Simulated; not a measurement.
# V_C-H (−1) in a 128-atom cell of C (Fd-3m), part 2 of 2

Aim: the structure, spin and electronic states of V_C-H in C (Fd-3m) with charge −1. The model is a cell of 128 host atoms with 1 C taken out and 1 H put in.

Plane-wave PAW DFT, PBEsol; relaxation and single points of a defect supercell at fixed charge in a uniform background.

So far. Step 2 (Geometry, PBEsol): Neighbours of the added atoms: H128: C54 1.09, C85 1.84, C78 1.97 Å.

**3. Single point**

Level of this step: plane-wave PAW DFT, PBEsol; single point of a charged defect supercell on the structure relaxed with PBEsol; PAW set soft_1.

The relaxed structure is kept and the sampling changed to a 2×2×2 shifted mesh. This run also reports how far each state near the gap is spread.

The sampling is now a 2×2×2 shifted mesh.

The input, qm1.point/input.yaml:

```yaml
crystal:
  checkpoint: "../qm1.relax.run"
  host: checkpoint
total_charge: -1
basis:
  ecutwfc: 420
  xc_grid: 2
hamiltonian:
  xc: pbesol
  pseudopotentials: { kind: paw, paw: { folder: soft_1 }, xc_functional: pbe }
kpoints:
  mp_grid: { grid: [2, 2, 2], shift: [0.5, 0.5, 0.5] }
scf:
  occupations: { method: fermi_dirac, width: 0.01 }
  max_iter: 80
output:
  forces: true
  eigenvalues: true
  charged_corrections:
    epsilon: 5.87
    static_epsilon: 5.87
    defect_position: [0.5, 0.5, 0.5]
  eigenstates: { localisation: true }
  populations: true
  band_densities: [{ bands: [v1, v1] }, { bands: [c1, c1] }]
  write_density: true
  write_potential: true
  volumetric_format: npy
  elf: true
checkpoint:
  read: "../qm1.relax.run"
  write: "../qm1.point.run"
  compress: false
  write_wavefunctions: false
  write_every: 100000
```

Run with:

```console
$ dft run input.yaml --threads 4 --pin off --max-ram 15073MiB --backend cpu --events-out ev --progress --plain --runs-dir out
```

Numbers of over 12 decimals in the logs are rounded to 6 here.

Output:

```text
[...]
crystal.checkpoint: the structure is that of <dir>, a `relax` run, at its step 8: its result, under pbesol at a charge of -1 e; 128 atoms read, 0 with a starting moment; crystal.structure_sha256 for this input is
[...]
Crystal: 128 atoms, lattice volume = 718.100 Å³
Basis set: ecut = 420 eV, 14163 PW (Γ), exchange–correlation on 144×144×144 points (8 copies of the dense FFT grid, shifted against one another)
Bands: 383, of which v1, the nominal top of the filled ones, is band 255 counted from 1 (254 counted from 0)
Symmetry: 1 space group operations
[...]
k-points: 4 of 8 (time reversal used)
[...]
Stability of the state it starts from, as read at its close in the unpolarized treatment: not read negative (Ritz values of 1 − χ₀K, real part plus size of imaginary part, from 1.3 to 5.6, by its mixing steps under no symmetry)
[...]
iter 1 solved again at ethr=4.41e-4 eV; its pass at ethr=3.10e-3 eV (dr2=2.25e0 eV) is discarded
[...]
SCF iter   9: F=-31321.797825 eV  HF=-31321.797825 eV  |F-HF|=4.84e-9  |Δ(HF+E_count)|=   2.00e-8  Δρ=7.71e-7  dr2=6.32e-9  ethr=1.96e-11  ⟨swp⟩=13.2  Hψ=9337  notcnv=0
SCF 1 converged in 9 iterations: F = -31321.797825 eV  dr2 = 6.32e-9
[...]
SCF converged after 9 iterations
Free energy (F): -31321.797825 eV
[...]
Internal energy: -31321.797594 eV  (E = F + TS)
E sigma→0 (E₀):  -31321.797709 eV
Entropy (-TS):   -0.000231 eV (-0.002 meV/atom)
Fermi energy:    15.296688 eV
[...]
--- Forces (eV/Å), atoms counted from 1 ---
  atom   1  C      0.03744457     0.03701738     0.03846637
  atom   2  C     -0.04211487    -0.03787081    -0.03026499
  [... 51 atoms left out ...]
  atom  54  C      0.09423540     0.03771022    -0.09319449
  [... 22 atoms left out ...]
  atom  77  C      0.09502833     0.07219880     0.10838148
  atom  78  C     -0.03196814    -0.13149540    -0.34371399
  atom  79  C     -0.18582474     0.08255010    -0.06372007
  [... 4 atoms left out ...]
  atom  84  C      0.65103427     0.44957348     0.37215214
  atom  85  C     -0.11391496    -0.30275022     0.49775610
  [... 4 atoms left out ...]
  atom  90  C     -0.22401471    -0.04368919     0.11616474
  [... 1 atom left out ...]
  atom  92  C     -0.05872812    -0.09832548    -0.04321355
  [... 23 atoms left out ...]
  atom 116  C     -0.12277035     0.02519837     0.06969156
  [... 11 atoms left out ...]
  atom 128  H     -0.24647280    -0.08035615    -0.05207746
  max |Σ_I F_I| component: 1.20e-5 eV/Å
--- Charged-cell corrections in eV (Makov–Payne, q = -1.000 e, ε = 5.870) ---
[...]
E_corr1          = +0.395605  (monopole, q²α_M/2εL)
[...]
--- Band table (eV) ---
[...]
[... further k-points left out ...]
--- Löwdin populations: 128 sites ---
  site symbol       q [e]
     0      C      3.9922
     1      C      3.9923
  [... 51 atoms left out ...]
    53      C      4.1824
  [... 22 atoms left out ...]
    76      C      3.9850
    77      C      4.1082
    78      C      3.9858
  [... 4 atoms left out ...]
    83      C      4.1465
    84      C      4.1761
  [... 4 atoms left out ...]
    89      C      3.9863
  [... 1 atom left out ...]
    91      C      3.9851
  [... 23 atoms left out ...]
   115      C      3.9794
  [... 11 atoms left out ...]
   127      H      0.7828
  spilling = 0.003401 (of n_electrons = 510.000000)
--- Band densities, each state counted as filled ---
  window                                       electrons  max residual (eV)  cut levels
  bands: [v1, v1]                               2.000000             1.6e-9           0
  bands: [c1, c1]                               2.000000             1.9e-4           0
```

Wall time 95 s (4 threads of Arm Neoverse V2, shared host); peak memory 4.9 GiB; 6.1 min of CPU time.

The column dr2 measures how far the density is from self-consistency, as an energy; F and HF (Harris–Foulkes) agree once it is small.

Under PBEsol at a 2×2×2 shifted mesh the largest force component on this structure is 0.65 eV/Å, so it isn't at rest in these settings.

From eigenstates.tsv, first k-point; energies on the run's zero. The participation number counts the atoms that a state is spread over, of 128; bands count from 0.

```csv
spin,band,energy (eV),occupation,participation,largest share on,share
both,249,12.058,2.00,112.8,C59,0.01
both,250,12.486,2.00,118.7,C85,0.01
both,251,12.899,2.00,104.5,C78,0.03
both,252,12.957,2.00,117.4,C78,0.02
both,253,14.055,2.00,16.2,C78,0.15
both,254,15.191,2.00,6.5,C85,0.36
both,255,15.524,0.00,6.8,C84,0.27
both,256,17.908,0.00,118.6,C119,0.01
both,257,17.936,0.00,117.9,C125,0.01
both,258,17.954,0.00,114.8,C43,0.01
both,259,17.972,0.00,117.6,C38,0.01
```

Under PBEsol at the first k-point of a 2×2×2 shifted mesh, the highest filled state is spread over 6 of 128 atoms, and the lowest empty one, 0.33 eV above it, is spread over 7 of 128 atoms.

Valence electrons by atom (Löwdin), nearest atoms first, with the excess over far atoms of the same element, which can also hold differences between inequivalent host sites (the log counts sites from 0):

```csv
atom,distance from the centre (Å),electrons,excess
H128,0.57,0.783,-
C78,1.62,4.108,0.116
C54,1.65,4.182,0.190
C85,1.66,4.176,0.184
C84,1.68,4.146,0.154
C79,2.47,3.986,-0.006
C90,2.47,3.986,-0.006
C92,2.48,3.985,-0.007
```

Smooth density of the highest filled band in the ac plane at fractional y = 0.500, through the centre, with atoms of C and H within 0.45 Å of it.

Ten steps, logarithmic in the rise over the least value, from '_' (0.00 Å⁻³) to '@' (0.29 Å⁻³), each cell a mean:
```
....______________________::----::..______________......
__....____________________..::--::..____________________
__....____________..____..::----::..________..__________
__________________::::....--++++==..________....________
__________......__..--::..--++++++--________....________
__________......____......::------::..__________________
____________::--::________..--==::..____________________
____________..::::____..--------====::__________________
________________....__::==**##**======::__..::__________
__..______......__..::::--**%%@@@@++----..::==--......__
............::--::..::::::==##@@@@%%==::..--++++--..::::
..::........::--::__..::::::--**####++::..::====--....::
......____..::....____::--==----======::__....::::..__..
______________________::==******++--::..__....__________
________________________--**%%@@%%**--..__..::::________
__________________::::....--**@@@@%%++::__....::..______
__________________..--::....::==**++--..__..::::..______
____________________......::--======--............______
________________________..------======--..::::..________
________________________..--====::::--::__::==--..______
________________________..::==++==..______::++++--..____
__________________________..--==++--..____..--==--..____
__________________________::--::::..________....____....
..________________________::----::..______________..::::
```
Columns run along a (10.1 Å), rows up along c (10.1 Å). Atoms in or near the plane, at fractional coordinates: C at (0.00, 0.00), C at (0.00, 0.25), C at (0.00, 0.50), C at (0.00, 0.75), C at (0.25, 0.00), C at (0.25, 0.25), C at (0.25, 0.50), C at (0.25, 0.75), C at (0.50, 0.00), C at (0.50, 0.25), C at (0.50, 0.75), C at (0.75, 0.00), C at (0.75, 0.25), C at (0.75, 0.50) and more.

Smooth density of the lowest empty band in the ac plane at fractional y = 0.500, through the centre, with atoms of C and H within 0.45 Å of it.

Values in Å⁻³, 13 rows by 16 columns, each cell a mean:
```
0.00 0.00 0.00 0.00 0.00 0.00 0.00 0.00 0.01 0.00 0.00 0.00 0.00 0.00 0.00 0.00
0.00 0.00 0.00 0.00 0.00 0.00 0.00 0.00 0.01 0.00 0.00 0.00 0.00 0.00 0.00 0.00
0.00 0.00 0.00 0.00 0.00 0.00 0.00 0.00 0.02 0.02 0.00 0.00 0.00 0.00 0.00 0.00
0.00 0.00 0.00 0.00 0.00 0.00 0.00 0.00 0.01 0.00 0.00 0.00 0.00 0.00 0.00 0.00
0.00 0.00 0.00 0.00 0.00 0.00 0.00 0.01 0.04 0.02 0.01 0.00 0.00 0.00 0.00 0.00
0.00 0.00 0.00 0.00 0.00 0.00 0.01 0.01 0.08 0.13 0.02 0.00 0.01 0.01 0.00 0.00
0.00 0.00 0.00 0.00 0.00 0.00 0.01 0.01 0.01 0.04 0.02 0.00 0.00 0.01 0.00 0.00
0.00 0.00 0.00 0.00 0.00 0.00 0.00 0.02 0.07 0.06 0.01 0.00 0.00 0.00 0.00 0.00
0.00 0.00 0.00 0.00 0.00 0.00 0.00 0.01 0.07 0.15 0.04 0.00 0.01 0.01 0.00 0.00
0.00 0.00 0.00 0.00 0.00 0.00 0.00 0.00 0.01 0.01 0.01 0.00 0.00 0.00 0.00 0.00
0.00 0.00 0.00 0.00 0.00 0.00 0.00 0.00 0.02 0.01 0.01 0.00 0.01 0.01 0.00 0.00
0.00 0.00 0.00 0.00 0.00 0.00 0.00 0.00 0.01 0.02 0.00 0.00 0.01 0.02 0.00 0.00
0.00 0.00 0.00 0.00 0.00 0.00 0.00 0.00 0.01 0.00 0.00 0.00 0.00 0.00 0.00 0.01
```
Columns run along a (10.1 Å), rows up along c (10.1 Å). Atoms in or near the plane, at fractional coordinates: C at (0.00, 0.00), C at (0.00, 0.25), C at (0.00, 0.50), C at (0.00, 0.75), C at (0.25, 0.00), C at (0.25, 0.25), C at (0.25, 0.50), C at (0.25, 0.75), C at (0.50, 0.00), C at (0.50, 0.25), C at (0.50, 0.75), C at (0.75, 0.00), C at (0.75, 0.25), C at (0.75, 0.50) and more.

ELF in the ac plane at fractional y = 0.500, through the centre, with atoms of C and H within 0.45 Å of it. It is the smooth field of the valence electrons, not physical close to the nuclei.

Ten even steps from '0' (0.06) to '9' (0.92), each cell a mean:
```
2453244245324424632442453244
8872004887200489720048972004
6874102687510268741026874102
7656655765665577566557656655
7967984787798579779857967984
1676771167677216757721686772
2453244345324434532442453244
8872015886201489730048972004
6874103677410378752126885102
7656645765774268667556656655
7967974787899437879846977984
1676781167678623667721686772
2453244245322211123443463244
8872004787200134300148872004
6875102688510378852026874102
7656655765664578777557656655
7977985797698578669857967984
1676782168677217857821776772
2453244245324424643542463244
8872004887201478620147872004
6875102687510268841026885102
7656655765664566566457656655
7977984797698579669857966984
1686782168677216867721786782
```
Columns run along a (10.1 Å), rows up along c (10.1 Å). Atoms in or near the plane, at fractional coordinates: C at (0.00, 0.00), C at (0.00, 0.25), C at (0.00, 0.50), C at (0.00, 0.75), C at (0.25, 0.00), C at (0.25, 0.25), C at (0.25, 0.50), C at (0.25, 0.75), C at (0.50, 0.00), C at (0.50, 0.25), C at (0.50, 0.75), C at (0.75, 0.00), C at (0.75, 0.25), C at (0.75, 0.50) and more.

**4. Summary of results**

| Quantity | Value |
| --- | --- |
| charge | −1 |
| total moment | none, the run has no spin polarisation |
| energy over the lowest state of this charge, uncorrected | 0.35 eV |
| energy gained in the first finished relaxation of this state as set up | 7.50 eV, from the start as set up |
| largest displacement from the places given at the start | 0.17 Å |
| atoms nearest to the centre | H 0.57, C 1.62, C 1.65, C 1.66, C 1.68, C 2.47, C 2.47, C 2.48, C 2.48, C 2.51, C 2.51, C 2.52, C 2.52, C 2.52 Å |
| correction by place-levels, image charge and alignment (PBEsol) | 0.51 eV |
| highest filled state at the first k-point | spread over 6 of 128 atoms |
| lowest empty state at the first k-point | 0.33 eV above it, spread over 7 of 128 atoms |

In words: At charge −1 the cell relaxes by 7.50 eV from its start (a figure that depends in part on that start) in its first finished relaxation; after the last one (PBEsol) atoms stand up to 0.17 Å from the places given at the start; at the first k-point the highest filled state is spread over 6 of 128 atoms and the lowest empty one lies 0.33 eV above it. place-levels (PBEsol) holds charge −1 at 2 μB (lowest) and 0 μB (0.35 eV over the lowest), and puts (0/−1) at 1.72 eV above the valence top, with a gap of 4.02 eV. Another run of this charge, with another spin or start, lies 0.35 eV lower under PBEsol at a 2×2×2 shifted mesh, so this is not the ground state. The energy fell by 7.499 eV from the randomly displaced start; against the sites as typed, H128 ends farthest off, by 0.17 Å, once the mean shift is taken out. Limits: PBEsol makes the gap too small and tends to spread out bound carriers; force components of up to 0.65 eV/Å remain in a run at the final settings.

[Logs are printed without paths, hosts, clocks, repeated set-up lines and the standing remarks that a program may print on its own settings, such as how far it seeks lower states.]

[Hosts, paths, dates, database ids (printed as entryN), source tags and the programs' standing remarks are cut or masked in the printed files.]

[A defect's name tells the site on which it was built; relaxed atoms can leave that site.]

[For some hosts the program warned that the k-mesh of the response run may be too coarse for force constants and the static dielectric constant; such warnings are not shown here.]
